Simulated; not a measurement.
# Band gap of AlH3 (R-3c) from density functionals to GW, part 2 of 2

Aim: the gap of AlH3 (R-3c) at several levels of theory on one structure, with the time that each takes.

Density functionals, hybrids and G0W0, plane waves, PAW. Known limits of the many-body steps: finite bands, screening cutoff and k mesh; no spin-orbit coupling in G0W0.

So far. Step 5 (HSE06 on the 4×4×4 mesh): Over mesh and listed points the gap is 3.391 eV, from k = (0.566, 0.000, 0.434) to k = Γ. The least direct gap found is 3.506 eV, at k = Γ. On the 4×4×4 mesh alone the same run gives 3.414 eV, so that mesh misses an edge of HSE06: 3.414 − 3.391 = +0.023 eV. HSE06 against PBE: 3.391 − 2.289 = +1.102 eV. The runs also differ in mesh (6×6×6 and 4×4×4), so how much of this comes from the functional alone is not known.

In doubt: masses and optical values from hybrid runs of this build are listed as unsure (step 9), which bears on the screening that GW takes from such a start.

### Step 7. DDH-PBE0 on the 4×4×4 mesh

The input asks for a share of exact exchange of one over the crystal's ε∞, which the program works out first.

This step: DFT, dielectric-dependent PBE0 (fraction 1/eps_inf of PBE), plane waves, PAW.

input.yaml

```yaml
crystal:
  lattice:
    - [2.22465, 1.2844022764, 3.9345666667]
    - [-2.22465, 1.2844022764, 3.9345666667]
    - [0.0, -2.5688045527, 3.9345666667]
  atoms:
    - { symbol: Al, position: [0.0, 0.0, 0.0] }
    - { symbol: Al, position: [0.5, 0.5, 0.5] }
    - { symbol: H, position: [0.878, 0.622, 0.25] }
    - { symbol: H, position: [0.25, 0.878, 0.622] }
    - { symbol: H, position: [0.622, 0.25, 0.878] }
    - { symbol: H, position: [0.122, 0.378, 0.75] }
    - { symbol: H, position: [0.75, 0.122, 0.378] }
    - { symbol: H, position: [0.378, 0.75, 0.122] }
  host: atoms
kpoints:
  mp_grid: { grid: [4, 4, 4] }
  band_path:
    path:
      - [0.0, 0.0, 0.0]
      - [0.5, 0.5, 0.5]
      - [0.7622910261, 0.2377089739, 0.5]
      - [0.5, -0.2377089739, 0.2377089739]
      - [0.5, 0.0, 0.0]
      - [0.3688544869, -0.3688544869, 0.0]
      - [0.6311455131, 0.0, 0.3688544869]
      - [0.5, 0.0, 0.5]
      - [0.5655727565, 0.0, 0.4344272435]
    npoints: 1
hamiltonian:
  xc:
    exchange: pbe
    correlation: pbe
    exx: { coeff: inverse_dielectric }
scf:
  occupations: { method: fixed }
  n_extra_bands: 6
output:
  forces: true
  stress: true
  eigenvalues: true
```

Started as:

```console
$ dft run input.yaml --threads 3 --pin off --max-ram 64512MiB --backend cuda --events-out ev --progress --plain --runs-dir out --devices 1 --max-vram 24GiB  # rebuilt from the run's record
```

Numbers of over 12 decimals in the logs are rounded to 6 here.

The log of the run:

```text
[...]
the fraction of exact exchange is that of a crystal of Al2H6
GPUs: using 1 of 1 available (devices: 1).
[...]
a weight of exact exchange comes from the crystal, and the text's number only plans the run
Solving k-mesh 4×4×4 for the fraction of exact exchange
[...]
--- Band table (eV; the first three rows and the last of 13) ---
  k-point 0: bands = [... 2 lower, -1.8446, -1.8446, -0.0032, -0.0032, 4.0283, 7.7538, 7.8594, 7.8594, ... 2 higher]
  k-point 1: bands = [... 2 lower, -2.2543, -1.9277, -0.7072, -0.4503, 5.0933, 6.9218, 7.8043, 8.3306, ... 2 higher]
  k-point 2: bands = [... 2 lower, -1.7695, -1.7695, -1.3813, -1.3813, 5.7723, 5.7723, 9.5751, 9.5751, ... 2 higher]
  k-point 12: bands = [... 2 lower, -1.2738, -1.2738, -1.2738, -1.2738, 6.7210, 6.7210, 10.3714, 10.3714, ... 2 higher]
[key lines of the parts left out:]
Free energy (F): -1171.610430 eV
Fermi energy:    0.084428 eV
P = ⅓ Tr σ = -0.5444 GPa (-5.444 kbar)
```

Wall time 20 s (1 × NVIDIA H100 80GB HBM3 (shared by 3 runs) with 3 threads of AMD EPYC 7R13 (Zen 3), shared host); peak memory 1.4 GiB.

Numbers from this step:

| Item | Value |
| --- | --- |
| gap | 3.922 eV |
| valence top at | k = (0.566, 0.000, 0.434) |
| conduction bottom at | Γ |
| least direct gap | 4.032 eV |
| exact-exchange fraction | 0.2236 |

Over mesh and listed points the gap is 3.922 eV, from k = (0.566, 0.000, 0.434) to k = Γ. The least direct gap found is 4.032 eV, at k = Γ. On the 4×4×4 mesh alone the same run gives 3.944 eV, so that mesh misses an edge of DDH-PBE0: 3.944 − 3.922 = +0.022 eV. DDH-PBE0 against PBE0: 3.922 − 4.122 = −0.200 eV, with the same mesh, files and cutoff, and both edges at the same k points. The program's warnings for this run: stress exchange threshold loose; stress scf threshold loose.

### Step 8. G0W0@PBE, 4×4×4 mesh, 433 empty bands, screening to 200 eV

G0W0 replaces the xc potential by a self-energy built once from the orbitals of the start. Levels are corrected in the window of bands that the input names, at points of the mesh.

This step: G0W0 on PBE, plane waves, PAW.

input.yaml

```yaml
crystal:
  lattice:
    - [2.22465, 1.2844022764, 3.9345666667]
    - [-2.22465, 1.2844022764, 3.9345666667]
    - [0.0, -2.5688045527, 3.9345666667]
  atoms:
    - { symbol: Al, position: [0.0, 0.0, 0.0] }
    - { symbol: Al, position: [0.5, 0.5, 0.5] }
    - { symbol: H, position: [0.878, 0.622, 0.25] }
    - { symbol: H, position: [0.25, 0.878, 0.622] }
    - { symbol: H, position: [0.622, 0.25, 0.878] }
    - { symbol: H, position: [0.122, 0.378, 0.75] }
    - { symbol: H, position: [0.75, 0.122, 0.378] }
    - { symbol: H, position: [0.378, 0.75, 0.122] }
kpoints:
  mp_grid: { grid: [4, 4, 4] }
hamiltonian:
  xc: pbe
scf:
  occupations: { method: fixed }
gw:
  n_empty_bands: 433
  ecut_chi: 200.0
  qp_bands: [v2, c2]
  qp_kpoints: band_edges
  screening: { model: contour_deformation }
```

The log of the run:

```text
GPUs: using 1 of 1 available (devices: 1).
[...]
GPU FFT provider: cuFFT
GPU libraries: cuBLAS 13.8.1, cuFFT 12.4.0, cuSOLVER 12.3.2
Crystal: 8 atoms, lattice volume = 67.454 Å³
Basis set: ecut = 420 eV, 1309 PW (Γ)
Bands: 14, of which v1, the nominal top of the filled ones, is band 6 counted from 1 (5 counted from 0)
Symmetry: 12 space group operations
[...]
k-points: 13 of 64
[...]
1     8      6.2266    -5.6891    -4.0517   -10.3318  0.8031     6.8214     6.8176  root
[...]
12     5     -0.1575   -16.1161     2.4593   -12.2169  0.7624    -1.6297    -1.5974  root
    12     6     -0.1575   -16.1161     2.4593   -12.2169  0.7624    -1.6297    -1.5974  root
    12     7      6.0159    -5.9774    -4.0585   -10.6609  0.8039     6.6451     6.6409  root
    12     8      6.0159    -5.9774    -4.0585   -10.6609  0.8039     6.6451     6.6409  root
[key lines of the parts left out:]
SCF converged after 6 iterations
Free energy (F): -1170.256043 eV
Fermi energy:    1.080463 eV
```

Wall time 14 s (1 × NVIDIA H100 80GB HBM3 (shared by 3 runs) with 3 threads); peak memory 1.6 GiB; 20 s of CPU time.

Numbers from this step:

| Item | Value |
| --- | --- |
| bands summed | 439 |
| RPA ε∞ on this mesh (eigenvalues) | 4.088, 4.088, 4.293 |
| plane waves in the screening matrix | 429 |
| G0W0 gap over the corrected points | 4.449 eV |
| k of the valence top | 0, -0.5, -0.5 |
| k of the conduction bottom | 0, 0, 0 |
| starting gap on the mesh | 2.305 eV |
| Z at the valence top | 0.7762 |
| Z at the conduction bottom | 0.8040 |
| least direct G0W0 gap over the corrected points | 4.546 eV |

Over 11 of 13 irreducible mesh points the G0W0 gap is 4.449 eV, from k = (0.000, -0.500, -0.500) to k = Γ. The PBE gap of this run on the mesh is 2.305 eV. Other states bound it: the two that bound the G0W0 gap lie 2.327 eV apart in PBE, so state for state the correction is 4.449 − 2.327 = +2.122 eV, while gap against gap it is 4.449 − 2.305 = +2.144 eV.

### Step 9. G0W0@HSE06, 4×4×4 mesh, 433 empty bands, screening to 200 eV

This step: G0W0 on HSE06, plane waves, PAW.

Edit input.yaml of step 8 so:

```diff
@@ -17,3 +17,3 @@
 hamiltonian:
-  xc: pbe
+  xc: hse06
 scf:
```

The log of the run:

```text
GPUs: using 1 of 1 available (devices: 1).
[...]
GPU FFT provider: cuFFT
GPU libraries: cuBLAS 13.8.1, cuFFT 12.4.0, cuSOLVER 12.3.2
Crystal: 8 atoms, lattice volume = 67.454 Å³
Basis set: ecut = 420 eV, 1309 PW (Γ)
Bands: 14, of which v1, the nominal top of the filled ones, is band 6 counted from 1 (5 counted from 0)
Symmetry: 12 space group operations
[...]
k-points: 13 of 64
[...]
1     7      4.8199    -7.1999    -3.5836   -11.3085  0.8278     5.3468     5.3448  root
     1     8      6.6520    -5.5055    -3.8228    -9.7585  0.8279     7.0838     7.0823  root
[...]
12     5     -1.0129   -16.1877     2.1228   -13.0639  0.7933    -2.0248    -2.0139  root
    12     6     -1.0129   -16.1877     2.1228   -13.0639  0.7933    -2.0248    -2.0139  root
    12     7      6.4549    -5.7546    -3.8281   -10.0324  0.8287     6.9062     6.9045  root
    12     8      6.4549    -5.7546    -3.8281   -10.0324  0.8287     6.9062     6.9045  root
[key lines of the parts left out:]
Free energy (F): -1171.401717 eV
Fermi energy:    0.346311 eV
```

Elapsed: 23 s, on 1 × NVIDIA H100 80GB HBM3 (shared by 3 runs) with 3 threads; peak memory 1.7 GiB; 32 s of CPU time.

Numbers from this step:

- bands summed: 439
- RPA ε∞ on this mesh (eigenvalues): 3.444, 3.444, 3.574
- plane waves in the screening matrix: 429
- G0W0 gap over the corrected points: 5.041 eV
- k of the valence top: 0, -0.5, -0.5
- k of the conduction bottom: 0, 0, 0
- starting gap on the mesh: 3.414 eV
- Z at the valence top: 0.8051
- Z at the conduction bottom: 0.8288
- least direct G0W0 gap over the corrected points: 5.161 eV

Over 11 of 13 irreducible mesh points the G0W0 gap is 5.041 eV, from k = (0.000, -0.500, -0.500) to k = Γ. The HSE06 gap of this run on the mesh is 3.414 eV. The two states that bound the G0W0 gap lie that far apart at the start, so the correction of the gap is 5.041 − 3.414 = +1.627 eV. G0W0@HSE06 against G0W0@PBE with 439 bands: 5.041 − 4.449 = +0.592 eV, with the same mesh, files and cutoffs, and both edges at the same k points.

### Step 10. G0W0@LDA, 4×4×4 mesh, 433 empty bands, screening to 200 eV

This step: G0W0 on LDA, plane waves, PAW.

Edit input.yaml of step 9 so:

```diff
@@ -17,3 +17,3 @@
 hamiltonian:
-  xc: hse06
+  xc: lda
 scf:
```

The log of the run:

```text
GPUs: using 1 of 1 available (devices: 1).
[...]
GPU FFT provider: cuFFT
GPU libraries: cuBLAS 13.8.1, cuFFT 12.4.0, cuSOLVER 12.3.2
Crystal: 8 atoms, lattice volume = 67.454 Å³
Basis set: ecut = 420 eV, 1309 PW (Γ)
Bands: 14, of which v1, the nominal top of the filled ones, is band 6 counted from 1 (5 counted from 0)
Symmetry: 12 space group operations
[...]
k-points: 13 of 64
[...]
1     8      5.8269    -5.7918    -4.1535   -10.7266  0.7973     6.6152     6.6082  root
[...]
12     5     -0.2340   -15.8491     2.4295   -12.0651  0.7572    -1.6186    -1.5885  root
    12     6     -0.2340   -15.8491     2.4295   -12.0651  0.7572    -1.6186    -1.5885  root
    12     7      5.5886    -6.0527    -4.1597   -11.0462  0.7985     6.4302     6.4223  root
    12     8      5.5886    -6.0527    -4.1597   -11.0462  0.7985     6.4302     6.4223  root
[key lines of the parts left out:]
SCF converged after 6 iterations
Free energy (F): -1119.633212 eV
Fermi energy:    1.034421 eV
```

The job ended after 7.9 s (1 × NVIDIA H100 80GB HBM3 (shared by 3 runs) with 3 threads; peak memory 1.6 GiB).

Numbers from this step:

| Property | Result |
| --- | --- |
| bands summed | 439 |
| RPA ε∞ on this mesh (eigenvalues) | 4.494, 4.494, 4.744 |
| plane waves in the screening matrix | 429 |
| G0W0 gap over the corrected points | 4.244 eV |
| k of the valence top | 0, -0.5, -0.5 |
| k of the conduction bottom | 0, 0, 0 |
| starting gap on the mesh | 1.964 eV |
| Z at the valence top | 0.7724 |
| Z at the conduction bottom | 0.7978 |
| least direct G0W0 gap over the corrected points | 4.341 eV |

Over 11 of 13 irreducible mesh points the G0W0 gap is 4.244 eV, from k = (0.000, -0.500, -0.500) to k = Γ. The LDA gap of this run on the mesh is 1.964 eV. Other states bound it: the two that bound the G0W0 gap lie 2.017 eV apart in LDA, so state for state the correction is 4.244 − 2.017 = +2.227 eV, while gap against gap it is 4.244 − 1.964 = +2.280 eV. G0W0@LDA against G0W0@HSE06 with 439 bands: 4.244 − 5.041 = −0.797 eV, with the same mesh, files and cutoffs, and both edges at the same k points.

### Step 11. Gap and time by level

Each gap is the least one over the points named; times are wall times on shared hosts, not benchmarks. A G0W0 time includes the run's own self-consistent start. Runs with listed points see these and the mesh alone, so an edge that moves elsewhere is missed. Rows marked * are further runs, not shown as steps, whose inputs differ from the G0W0 step on the same start in the columns given; solver thresholds can differ too.

```csv
level,mesh,"files, cutoff","bands summed, screening",points,gap (eV),valence top,conduction bottom,least direct gap (eV),time
LDA,6×6×6,"soft_2 PAW, 420 eV",-,mesh and listed points,1.954,"(0.566, 0.000, 0.434)",Γ,2.014,1.7 s
PBE,6×6×6,"soft_2 PAW, 420 eV",-,mesh and path,2.289,"(0.566, 0.000, 0.434)",Γ,2.374,6 s
r2SCAN,6×6×6,"soft_2 PAW, 500 eV",-,mesh and listed points,2.944,"(0.566, 0.000, 0.434)",Γ,3.047,9.6 s
HSE06,4×4×4,"soft_2 PAW, 420 eV",-,mesh and listed points,3.391,"(0.566, 0.000, 0.434)",Γ,3.506,24 s
PBE0,4×4×4,"soft_2 PAW, 420 eV",-,mesh and listed points,4.122,"(0.566, 0.000, 0.434)",Γ,4.234,7.8 s
DDH-PBE0,4×4×4,"soft_2 PAW, 420 eV",-,mesh and listed points,3.922,"(0.566, 0.000, 0.434)",Γ,4.032,20 s
G0W0@PBE*,4×4×4,"soft_2 PAW, 420 eV","159, 100 eV",11 of 13 irreducible mesh points,4.333,"(0.000, 0.250, 0.250)",Γ,4.422,3.7 s
G0W0@PBE,4×4×4,"soft_2 PAW, 420 eV","439, 200 eV",11 of 13 irreducible mesh points,4.449,"(0.000, -0.500, -0.500)",Γ,4.546,14 s
G0W0@HSE06,4×4×4,"soft_2 PAW, 420 eV","439, 200 eV",11 of 13 irreducible mesh points,5.041,"(0.000, -0.500, -0.500)",Γ,5.161,23 s
G0W0@LDA,4×4×4,"soft_2 PAW, 420 eV","439, 200 eV",11 of 13 irreducible mesh points,4.244,"(0.000, -0.500, -0.500)",Γ,4.341,7.9 s
```

### Step 12. What came out

```json
{"LDA, over mesh and listed points": "1.954 eV", "PBE, over mesh and path": "2.289 eV", "r2SCAN, over mesh and listed points": "2.944 eV", "HSE06, over mesh and listed points": "3.391 eV", "PBE0, over mesh and listed points": "4.122 eV", "DDH-PBE0, over mesh and listed points": "3.922 eV", "G0W0@PBE (439 bands, 4×4×4), over 11 of 13 irreducible mesh points": "4.449 eV", "G0W0@HSE06, over 11 of 13 irreducible mesh points": "5.041 eV", "G0W0@LDA, over 11 of 13 irreducible mesh points": "4.244 eV", "known limits": "finite bands, screening cutoff and k mesh; no spin-orbit coupling in G0W0"}
```

In words: The rows run from 1.954 eV (LDA) to 5.041 eV (G0W0@HSE06). They differ in mesh, plane-wave cutoff, bands and screening cutoff of G0W0 and the points over which the gap was sought as well as in level, so only pairs that share these are like for like. PBE against LDA: 2.289 − 1.954 = +0.335 eV, with the same mesh, files and cutoff, and both edges at the same k points. PBE0 against HSE06: 4.122 − 3.391 = +0.731 eV, with the same mesh, files and cutoff, and both edges at the same k points. DDH-PBE0 against PBE0: 3.922 − 4.122 = −0.200 eV, with the same mesh, files and cutoff, and both edges at the same k points. G0W0@HSE06 against G0W0@PBE with 439 bands: 5.041 − 4.449 = +0.592 eV, with the same mesh, files and cutoffs, and both edges at the same k points. G0W0@LDA against G0W0@HSE06 with 439 bands: 4.244 − 5.041 = −0.797 eV, with the same mesh, files and cutoffs, and both edges at the same k points. The dielectric-dependent hybrid took 0.224 of exact exchange, against 0.25 in PBE0. G0W0@PBE (439 bands, 4×4×4) moves the gap of its own start on the mesh by 4.449 − 2.305 = +2.144 eV, with other states at the edges (they lie 2.327 eV apart at the start). Over mesh and path, PBE puts the valence top at k = (0.566, 0.000, 0.434), where no G0W0 correction was computed. The G0W0 gap over the whole zone is therefore not known from this run; at its settings it can only be equal to or under the 4.449 eV found, and no correction is carried over from another point. For the start itself the gap is 2.289 eV over mesh and path and 2.305 eV on the mesh of the G0W0 run, in runs that differ in mesh (6×6×6 and 4×4×4). G0W0@HSE06 moves the gap of its own start on the mesh by 5.041 − 3.414 = +1.627 eV, between the same two levels. Over mesh and listed points, HSE06 puts the valence top at k = (0.566, 0.000, 0.434), where no G0W0 correction was computed. The G0W0 gap over the whole zone is therefore not known from this run; at its settings it can only be equal to or under the 5.041 eV found, and no correction is carried over from another point. For the start itself the gap is 3.391 eV over mesh and listed points and 3.414 eV on the mesh of the G0W0 run. G0W0@LDA moves the gap of its own start on the mesh by 4.244 − 1.964 = +2.280 eV, with other states at the edges (they lie 2.017 eV apart at the start). Over mesh and listed points, LDA puts the valence top at k = (0.566, 0.000, 0.434), where no G0W0 correction was computed. The G0W0 gap over the whole zone is therefore not known from this run; at its settings it can only be equal to or under the 4.244 eV found, and no correction is carried over from another point. For the start itself the gap is 1.954 eV over mesh and listed points and 1.964 eV on the mesh of the G0W0 run, in runs that differ in mesh (6×6×6 and 4×4×4). For G0W0@PBE: from 159 bands and 100 eV to 439 bands and 200 eV the gap moves by 4.449 − 4.333 = +0.116 eV; bands and screening cutoff rise together, so their parts are not told apart. The states that bound the gap change along the series, so no limit is drawn and it is not known. The other G0W0 rows are shown at one basis each (439 bands), so their distance from the limit is not known here. The G0W0 runs are scalar-relativistic. No pair of G0W0 runs that differ in the mesh alone is shown (4×4×4 is a supercell whose nearest images lie 18 Å apart), so the error from the mesh is not known here. G0W0 is shown with one set of atomic data (soft_2 PAW), so the error from the files is not known here.

[Paths, hosts, dates, memory and timing lines, banners, echoed tables and standing remarks are left out of the program output.]

[Logs are printed without paths, hosts, clocks, repeated set-up lines and the standing remarks that a program may print on its own settings, such as how far it seeks lower states.]

[Runs of the session that timed out or met a known fault of the program may be left out.]

[Cells called generated may have been cut or substituted from an entry of the Crystallography Open Database or the Materials Project.]

[Hosts, paths, dates, database ids (printed as entryN), source tags and the programs' standing remarks are cut or masked in the printed files.]

[Where an RPA ε∞ is given, it is that of the G0W0 mesh and is not shown converged in it. Names of k-points follow the symmetry that the program found, which can be lower than the space group named. Band edges on a path are those of the sampled points; other points can move an edge, and change direct to indirect where valleys lie close.]

[Hybrid gaps are those of their k-mesh and are not shown converged in it.]
